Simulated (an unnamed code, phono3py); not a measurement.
# CsBr (Pm-3m): solver, mesh and scattering choices in phono3py, part 2 of 5

The second- and third-order constants of CsBr come from an earlier supercell run; what does phono3py make of them?

phono3py 4.10.0; DFT LDA, scalar-relativistic, plane waves, PAW; phono3py on the unnamed code's force constants.

So far, κ at 300 K (W/m/K): step 2 (relaxation-time solution) 1.82; step 4 (isotopes none) 1.82; step 5 (q-mesh of the transport sums 3×3×3) 1.59; step 6 (q-mesh of the transport sums 5×5×5) 1.51.

The database entry behind the starting cell differs from later determinations by our own check (0.1 to 0.3 % short, probably kX units), so it need not match the best structure at ambient conditions.

## 7. Another q-mesh, third order supercell 3×3×3, supercell 6×6×6 (run 3)

The q-mesh of the transport sums changes, with the same scattering terms.

Input file phono3py.yaml:

```yaml
phono3py:
  version: "4.10.0"
  frequency_unit_conversion_factor: 15.633302
  symmetry_tolerance: 1.00000e-05

physical_unit:
  atomic_mass: "AMU"
  length: "angstrom"

space_group:
  type: "Pm-3m"
  number: 221
  Hall_symbol: "-P 4 2 3"

primitive_matrix:
- [  1.000000000000000,  0.000000000000000,  0.000000000000000 ]
- [  0.000000000000000,  1.000000000000000,  0.000000000000000 ]
- [  0.000000000000000,  0.000000000000000,  1.000000000000000 ]

supercell_matrix:
- [   3,   0,   0 ]
- [   0,   3,   0 ]
- [   0,   0,   3 ]

# [primitive_cell block left out]
unit_cell:
  lattice:
  - [     4.139019769900000,     0.000000000000000,     0.000000000000000 ] # a
  - [     0.000000000000000,     4.139019769900000,     0.000000000000000 ] # b
  - [     0.000000000000000,     0.000000000000000,     4.139019769900000 ] # c
  points:
  - symbol: Cs # 1
    coordinates: [  0.000000000000000,  0.000000000000000,  0.000000000000000 ]
    mass: 132.905452
    reduced_to: 1
  - symbol: Br # 2
    coordinates: [  0.500000000000000,  0.500000000000000,  0.500000000000000 ]
    mass: 79.904000
    reduced_to: 2

# [supercell block left out]
phonon_supercell_matrix:
- [   6,   0,   0 ]
- [   0,   6,   0 ]
- [   0,   0,   6 ]

# [phonon_primitive_cell block left out]
# [phonon_supercell block left out]
nac:
  born_effective_charge:
  - # 1 (Cs)
    - [  1.331131348689770,  0.000000000000000,  0.000000000000000 ]
    - [  0.000000000000000,  1.331131348689770,  0.000000000000000 ]
    - [  0.000000000000000,  0.000000000000000,  1.331131348689770 ]
  - # 2 (Br)
    - [ -1.331131348689770,  0.000000000000000,  0.000000000000000 ]
    - [  0.000000000000000, -1.331131348689770,  0.000000000000000 ]
    - [  0.000000000000000,  0.000000000000000, -1.331131348689770 ]
  dielectric_constant:
    - [  3.380489665625677,  0.000000000000000,  0.000000000000000 ]
    - [  0.000000000000000,  3.380489665625677,  0.000000000000000 ]
    - [  0.000000000000000,  0.000000000000000,  3.380489665625676 ]
  unit_conversion_factor: 14.399645
```

Started as:

```sh
$ phono3py phono3py.yaml --mesh 7 7 7 --br --isotope --ts 100 300
```

Log:

```text
[banner, memory and clock lines left out]
Rust backend (phonors) using rayon (8 threads).
Running in phono3py.load mode.
Spglib version 2.8.0
----------------------------- General settings -----------------------------
Run mode: conductivity-RTA
HDF5 data compression filter: gzip
Crystal structure was read from "phono3py.yaml".
Supercell (dim): [3 3 3]
Phonon supercell (dim-fc2): [6 6 6]
Primitive matrix:
  [1. 0. 0.]
  [0. 1. 0.]
  [0. 0. 1.]
Spacegroup: Pm-3m (221)
Use -v option to watch primitive cell, unit cell, and supercell structures.
[...]
Number of triplets: 44
Frequency     group velocity (x, y, z)     |gv|
[...]
2.595   (   0.296    0.296    0.296)    0.513
   2.618   (  -0.197   -0.197   -0.197)    0.341
=================== End of collection of collisions ===================
----------- Thermal conductivity (W/m-k) with tetrahedron method -----------
#  T(K)        xx         yy         zz         yz         xz         xy
  100.0       4.889      4.889      4.889      0.000      0.000      0.000
  300.0       1.638      1.638      1.638      0.000      0.000      0.000

Thermal conductivity related properties were written into
"kappa-m777.hdf5".
Summary of calculation was written in "phono3py.yaml".
```

Run time: 5.5 s. Hardware: 8 threads of Intel Xeon at 2.70GHz, shared host; peak memory 0.25 GiB.

κ at 300 K goes from 1.82 in the base run to 1.64 W/(m K).

## 8. Another q-mesh, third order supercell 3×3×3, supercell 6×6×6 (run 4)

The q-mesh of the transport sums changes, with the same scattering terms.

phono3py.yaml is that of step 7.

Started as:

```sh
$ phono3py phono3py.yaml --mesh 11 11 11 --br --isotope --ts 100 300
```

Log:

```text
[banner, memory and clock lines left out]
Rust backend (phonors) using rayon (8 threads).
Running in phono3py.load mode.
Spglib version 2.8.0
----------------------------- General settings -----------------------------
Run mode: conductivity-RTA
HDF5 data compression filter: gzip
Crystal structure was read from "phono3py.yaml".
Supercell (dim): [3 3 3]
Phonon supercell (dim-fc2): [6 6 6]
Primitive matrix:
  [1. 0. 0.]
  [0. 1. 0.]
  [0. 0. 1.]
Spacegroup: Pm-3m (221)
Use -v option to watch primitive cell, unit cell, and supercell structures.
[...]
Number of triplets: 146
Frequency     group velocity (x, y, z)     |gv|
[...]
2.600   (   0.197    0.197    0.197)    0.341
   2.612   (  -0.406   -0.406   -0.406)    0.703
=================== End of collection of collisions ===================
----------- Thermal conductivity (W/m-k) with tetrahedron method -----------
#  T(K)        xx         yy         zz         yz         xz         xy
  100.0       5.190      5.190      5.190     -0.000      0.000      0.000
  300.0       1.726      1.726      1.726     -0.000      0.000      0.000

Thermal conductivity related properties were written into
"kappa-m111111.hdf5".
Summary of calculation was written in "phono3py.yaml".
```

Wall time 8.6 s (8 threads); peak memory 0.25 GiB.

W/m/K. Kappa, by row:

| T (K) | xx | yy | zz | yz | xz | xy |
| --- | --- | --- | --- | --- | --- | --- |
| 100 | 5.19 | 5.19 | 5.19 | 0 | 0 | 0 |
| 300 | 1.726 | 1.726 | 1.726 | 0 | 0 | 0 |

κ at 300 K goes from 1.82 in the base run to 1.73 W/(m K).

## 9. Another q-mesh, third order supercell 3×3×3, supercell 6×6×6 (run 5)

The q-mesh of the transport sums changes, with the same scattering terms.

phono3py.yaml is that of step 8.

Started as:

```sh
$ phono3py phono3py.yaml --mesh 13 13 13 --br --isotope --ts 100 300
```

Log:

```text
[banner, memory and clock lines left out]
Rust backend (phonors) using rayon (8 threads).
Running in phono3py.load mode.
Spglib version 2.8.0
----------------------------- General settings -----------------------------
Run mode: conductivity-RTA
HDF5 data compression filter: gzip
Crystal structure was read from "phono3py.yaml".
Supercell (dim): [3 3 3]
Phonon supercell (dim-fc2): [6 6 6]
Primitive matrix:
  [1. 0. 0.]
  [0. 1. 0.]
  [0. 0. 1.]
Spacegroup: Pm-3m (221)
Use -v option to watch primitive cell, unit cell, and supercell structures.
[...]
Number of triplets: 231
Frequency     group velocity (x, y, z)     |gv|
[...]
2.601   (   0.168    0.168    0.168)    0.291
   2.610   (  -0.404   -0.404   -0.404)    0.700
=================== End of collection of collisions ===================
----------- Thermal conductivity (W/m-k) with tetrahedron method -----------
#  T(K)        xx         yy         zz         yz         xz         xy
  100.0       5.422      5.422      5.422     -0.000      0.000      0.000
  300.0       1.796      1.796      1.796     -0.000      0.000      0.000

Thermal conductivity related properties were written into
"kappa-m131313.hdf5".
Summary of calculation was written in "phono3py.yaml".
```

Run time: 11 s. Hardware: 8 threads; peak memory 0.25 GiB.

W/m/K. Kappa, by row:

| T (K) | xx | yy | zz | yz | xz | xy |
| --- | --- | --- | --- | --- | --- | --- |
| 100 | 5.422 | 5.422 | 5.422 | 0 | 0 | 0 |
| 300 | 1.796 | 1.796 | 1.796 | 0 | 0 | 0 |

κ at 300 K goes from 1.82 in the base run to 1.80 W/(m K).

## 10. Another q-mesh, third order supercell 3×3×3, supercell 6×6×6 (run 6)

The q-mesh of the transport sums changes, with the same scattering terms.

phono3py.yaml is that of step 9.

Started as:

```sh
$ phono3py phono3py.yaml --mesh 17 17 17 --br --isotope --ts 100 300
```

Log:

```text
[banner, memory and clock lines left out]
Rust backend (phonors) using rayon (8 threads).
Running in phono3py.load mode.
Spglib version 2.8.0
----------------------------- General settings -----------------------------
Run mode: conductivity-RTA
HDF5 data compression filter: gzip
Crystal structure was read from "phono3py.yaml".
Supercell (dim): [3 3 3]
Phonon supercell (dim-fc2): [6 6 6]
Primitive matrix:
  [1. 0. 0.]
  [0. 1. 0.]
  [0. 0. 1.]
Spacegroup: Pm-3m (221)
Use -v option to watch primitive cell, unit cell, and supercell structures.
[...]
Number of triplets: 489
Frequency     group velocity (x, y, z)     |gv|
[...]
2.602   (   0.130    0.130    0.130)    0.225
   2.608   (  -0.362   -0.362   -0.362)    0.628
=================== End of collection of collisions ===================
----------- Thermal conductivity (W/m-k) with tetrahedron method -----------
#  T(K)        xx         yy         zz         yz         xz         xy
  100.0       5.498      5.498      5.498     -0.000      0.000      0.000
  300.0       1.818      1.818      1.818     -0.000      0.000      0.000

Thermal conductivity related properties were written into
"kappa-m171717.hdf5".
Summary of calculation was written in "phono3py.yaml".
```

It took 31 s on 8 threads; peak memory 0.25 GiB; 2.7 min of CPU time.

W/m/K. Kappa, by row:

| T (K) | xx | yy | zz | yz | xz | xy |
| --- | --- | --- | --- | --- | --- | --- |
| 100 | 5.498 | 5.498 | 5.498 | 0 | 0 | 0 |
| 300 | 1.818 | 1.818 | 1.818 | 0 | 0 | 0 |

κ at 300 K goes from 1.82 in the base run to 1.82 W/(m K).

## 11. Another q-mesh, third order supercell 3×3×3, supercell 6×6×6 (run 7)

The q-mesh of the transport sums changes, with the same scattering terms.

phono3py.yaml is that of step 10.

Started as:

```sh
$ phono3py phono3py.yaml --mesh 23 23 23 --br --isotope --ts 100 300
```

Log:

```text
[banner, memory and clock lines left out]
Rust backend (phonors) using rayon (8 threads).
Running in phono3py.load mode.
Spglib version 2.8.0
----------------------------- General settings -----------------------------
Run mode: conductivity-RTA
HDF5 data compression filter: gzip
Crystal structure was read from "phono3py.yaml".
Supercell (dim): [3 3 3]
Phonon supercell (dim-fc2): [6 6 6]
Primitive matrix:
  [1. 0. 0.]
  [0. 1. 0.]
  [0. 0. 1.]
Spacegroup: Pm-3m (221)
Use -v option to watch primitive cell, unit cell, and supercell structures.
[...]
Number of triplets: 1156
Frequency     group velocity (x, y, z)     |gv|
[...]
2.603   (   0.097    0.097    0.097)    0.167
   2.606   (  -0.296   -0.296   -0.296)    0.512
=================== End of collection of collisions ===================
----------- Thermal conductivity (W/m-k) with tetrahedron method -----------
#  T(K)        xx         yy         zz         yz         xz         xy
  100.0       5.261      5.261      5.261     -0.000      0.000      0.000
  300.0       1.740      1.740      1.740     -0.000      0.000      0.000

Thermal conductivity related properties were written into
"kappa-m232323.hdf5".
Summary of calculation was written in "phono3py.yaml".
```

Run time: 2.1 min. Hardware: 8 threads; peak memory 0.25 GiB.

W/m/K. Kappa, by row:

| T (K) | xx | yy | zz | yz | xz | xy |
| --- | --- | --- | --- | --- | --- | --- |
| 100 | 5.261 | 5.261 | 5.261 | 0 | 0 | 0 |
| 300 | 1.74 | 1.74 | 1.74 | 0 | 0 | 0 |

κ at 300 K goes from 1.82 in the base run to 1.74 W/(m K).

## 12. Mesh convergence

This step: DFT LDA, scalar-relativistic, plane waves, PAW (phono3py 4.10.0).

Series, by row:

| mesh points along each axis | kappa at 100 K (W/m/K) | kappa at 300 K (W/m/K) | seconds |
| --- | --- | --- | --- |
| 3 | 4.495 | 1.588 | 4.27 |
| 5 | 4.484 | 1.509 | 6.87 |
| 7 | 4.889 | 1.638 | 5.53 |
| 11 | 5.19 | 1.726 | 8.55 |
| 13 | 5.422 | 1.796 | 11.4 |
| 17 | 5.498 | 1.818 | 30.92 |
| 23 | 5.261 | 1.74 | 128.8 |

## 13. Boundary scattering, third order supercell 3×3×3, supercell 6×6×6

A boundary term v/L is added to each rate, a simple model of grains or a thin sample.

This step: DFT LDA, scalar-relativistic, plane waves, PAW; phono3py on the unnamed code's force constants (phono3py 4.10.0).

phono3py.yaml is that of step 11.

Started as:

```sh
$ phono3py phono3py.yaml --mesh 15 15 15 --br --isotope --boundary-mfp 0.03 --ts 100 150 200 300 400 500
```

Log:

```text
[banner, memory and clock lines left out]
Rust backend (phonors) using rayon (8 threads).
Running in phono3py.load mode.
Spglib version 2.8.0
----------------------------- General settings -----------------------------
Run mode: conductivity-RTA
HDF5 data compression filter: gzip
Crystal structure was read from "phono3py.yaml".
Supercell (dim): [3 3 3]
Phonon supercell (dim-fc2): [6 6 6]
Primitive matrix:
  [1. 0. 0.]
  [0. 1. 0.]
  [0. 0. 1.]
Spacegroup: Pm-3m (221)
Use -v option to watch primitive cell, unit cell, and supercell structures.
NAC parameters were read from "phono3py.yaml".
fc3 was read from "fc3.hdf5".
fc2 was read from "fc2.hdf5".
----------------------------- Force constants ------------------------------
Max drift of fc3: 0.00000000 (yzz) 0.00000000 (yzz) 0.00000000 (yzz)
Max drift of fc2: 0.00000000 (yy) 0.00000000 (yy)
--------------------------- Calculation settings ---------------------------
Non-analytical term correction (NAC): True
NAC unit conversion factor:  14.39964
BZ integration: Tetrahedron-method
Temperature:  100.0  150.0  200.0  300.0  400.0 ... 500.0
Cutoff frequency: 0.01
Mesh sampling: [ 15 15 15 ]
Generating grid system ... [ 15 15 15 ]
fc3-r2q-transformation over three atoms: True
--------------------------- Phonon calculations ----------------------------
  PRB 50, 13035(R) (1994), PRB 55, 10355 (1997)
  G-cutoff distance: 1.00, Number of G-points: 305, Lambda: 0.19
Running harmonic phonon calculations...
-------------------- Lattice thermal conductivity (RTA) --------------------
Running heat capacity calculations...
Running velocity calculations...
Running isotope scattering calculations with tetrahedron method...
======================= Grid point 0 (1/120) =======================
q-point: ( 0.00  0.00  0.00)
Boundary mean free path (micrometer): 0.03000
Mass variance parameters: 0.00e+00 1.56e-04
Number of triplets: 120
Frequency     group velocity (x, y, z)     |gv|
  -0.000   (   0.000    0.000    0.000)    0.000
   0.000   (   0.000    0.000    0.000)    0.000
   0.000   (   0.000    0.000    0.000)    0.000
   2.450   (   0.000    0.000    0.000)    0.000
   2.450   (   0.000    0.000    0.000)    0.000
   2.450   (   0.000    0.000    0.000)    0.000
======================= Grid point 1 (2/120) =======================
q-point: ( 0.07  0.00  0.00)
Boundary mean free path (micrometer): 0.03000
Mass variance parameters: 0.00e+00 1.56e-04
Number of triplets: 288
Frequency     group velocity (x, y, z)     |gv|
   0.254   (  15.674    0.000    0.000)   15.674
   0.254   (  15.674    0.000    0.000)   15.674
   0.435   (  26.740    0.000    0.000)   26.740
   2.439   (  -1.275    0.000    0.000)    1.275
   2.439   (  -1.275    0.000    0.000)    1.275
   3.531   (  -1.504    0.000    0.000)    1.504
[117 grid points left out]
======================= Grid point 1687 (120/120) =======================
q-point: ( 0.47  0.47  0.47)
Boundary mean free path (micrometer): 0.03000
Mass variance parameters: 0.00e+00 1.56e-04
Number of triplets: 344
Frequency     group velocity (x, y, z)     |gv|
   1.854   (   1.868    1.868    1.868)    3.235
   1.868   (   0.765    0.765    0.765)    1.325
   1.868   (   0.765    0.765    0.765)    1.325
   2.602   (   0.147    0.147    0.147)    0.254
   2.602   (   0.147    0.147    0.147)    0.254
   2.609   (  -0.386   -0.386   -0.386)    0.668
=================== End of collection of collisions ===================
----------- Thermal conductivity (W/m-k) with tetrahedron method -----------
#  T(K)        xx         yy         zz         yz         xz         xy
  100.0       1.978      1.978      1.978      0.000     -0.000      0.000
  150.0       1.568      1.568      1.568      0.000     -0.000      0.000
  200.0       1.299      1.299      1.299      0.000     -0.000      0.000
  300.0       0.973      0.973      0.973      0.000     -0.000      0.000
  400.0       0.781      0.781      0.781      0.000     -0.000      0.000
  500.0       0.655      0.655      0.655      0.000     -0.000      0.000

Thermal conductivity related properties were written into
"kappa-m151515.hdf5".
Summary of calculation was written in "phono3py.yaml".
```

Elapsed: 16 s, on 8 threads; peak memory 0.25 GiB; 75 s of CPU time.

This step gave:

```
κ at 300 K            : 0.9729 W/m/K
κ xx, yy, zz at 300 K : 0.9729, 0.9729, 0.9729 W/m/K
```

W/m/K. Kappa, by row:

| T (K) | xx | yy | zz | yz | xz | xy |
| --- | --- | --- | --- | --- | --- | --- |
| 100 | 1.978 | 1.978 | 1.978 | 0 | 0 | 0 |
| 150 | 1.568 | 1.568 | 1.568 | 0 | 0 | 0 |
| 200 | 1.299 | 1.299 | 1.299 | 0 | 0 | 0 |
| 300 | 0.9729 | 0.9729 | 0.9729 | 0 | 0 | 0 |
| 400 | 0.7814 | 0.7814 | 0.7814 | 0 | 0 | 0 |
| 500 | 0.655 | 0.655 | 0.655 | 0 | 0 | 0 |

κ at 300 K goes from 1.82 in the base run to 0.973 W/(m K).

## 14. Boundary scattering, third order supercell 3×3×3, supercell 6×6×6 (run 2)

A boundary term v/L is added to each rate, a simple model of grains or a thin sample.

phono3py.yaml is that of step 13.

Started as:

```sh
$ phono3py phono3py.yaml --mesh 15 15 15 --br --isotope --boundary-mfp 0.1 --ts 100 150 200 300 400 500
```

Log:

```text
[banner, memory and clock lines left out]
Rust backend (phonors) using rayon (8 threads).
Running in phono3py.load mode.
Spglib version 2.8.0
----------------------------- General settings -----------------------------
Run mode: conductivity-RTA
HDF5 data compression filter: gzip
Crystal structure was read from "phono3py.yaml".
Supercell (dim): [3 3 3]
Phonon supercell (dim-fc2): [6 6 6]
Primitive matrix:
  [1. 0. 0.]
  [0. 1. 0.]
  [0. 0. 1.]
Spacegroup: Pm-3m (221)
Use -v option to watch primitive cell, unit cell, and supercell structures.
[...]
#  T(K)        xx         yy         zz         yz         xz         xy
  100.0       2.918      2.918      2.918      0.000     -0.000      0.000
  150.0       2.157      2.157      2.157      0.000     -0.000      0.000
  200.0       1.714      1.714      1.714      0.000     -0.000      0.000
  300.0       1.222      1.222      1.222      0.000     -0.000      0.000
  400.0       0.955      0.955      0.955      0.000     -0.000      0.000
  500.0       0.786      0.786      0.786      0.000     -0.000      0.000

Thermal conductivity related properties were written into
"kappa-m151515.hdf5".
Summary of calculation was written in "phono3py.yaml".
```

Elapsed: 16 s, on 8 threads; peak memory 0.25 GiB.

This step gave:

* κ at 300 K: 1.222 W/m/K
* κ xx, yy, zz at 300 K: 1.222, 1.222, 1.222 W/m/K

W/m/K. Kappa, by row:

| T (K) | xx | yy | zz | yz | xz | xy |
| --- | --- | --- | --- | --- | --- | --- |
| 100 | 2.918 | 2.918 | 2.918 | 0 | 0 | 0 |
| 150 | 2.157 | 2.157 | 2.157 | 0 | 0 | 0 |
| 200 | 1.714 | 1.714 | 1.714 | 0 | 0 | 0 |
| 300 | 1.222 | 1.222 | 1.222 | 0 | 0 | 0 |
| 400 | 0.9546 | 0.9546 | 0.9546 | 0 | 0 | 0 |
| 500 | 0.786 | 0.786 | 0.786 | 0 | 0 | 0 |

κ at 300 K goes from 1.82 in the base run to 1.22 W/(m K).

(Part 2 of 5 ends here.)

[Logs are printed without paths, hosts, clocks, repeated set-up lines and the standing remarks that a program may print on its own settings, such as how far it seeks lower states.]

[Hosts, paths, dates, database ids (printed as entryN), source tags and the programs' standing remarks are cut or masked in the printed files.]

[A step with changed settings may run another functional than the one named; its input shows which.]
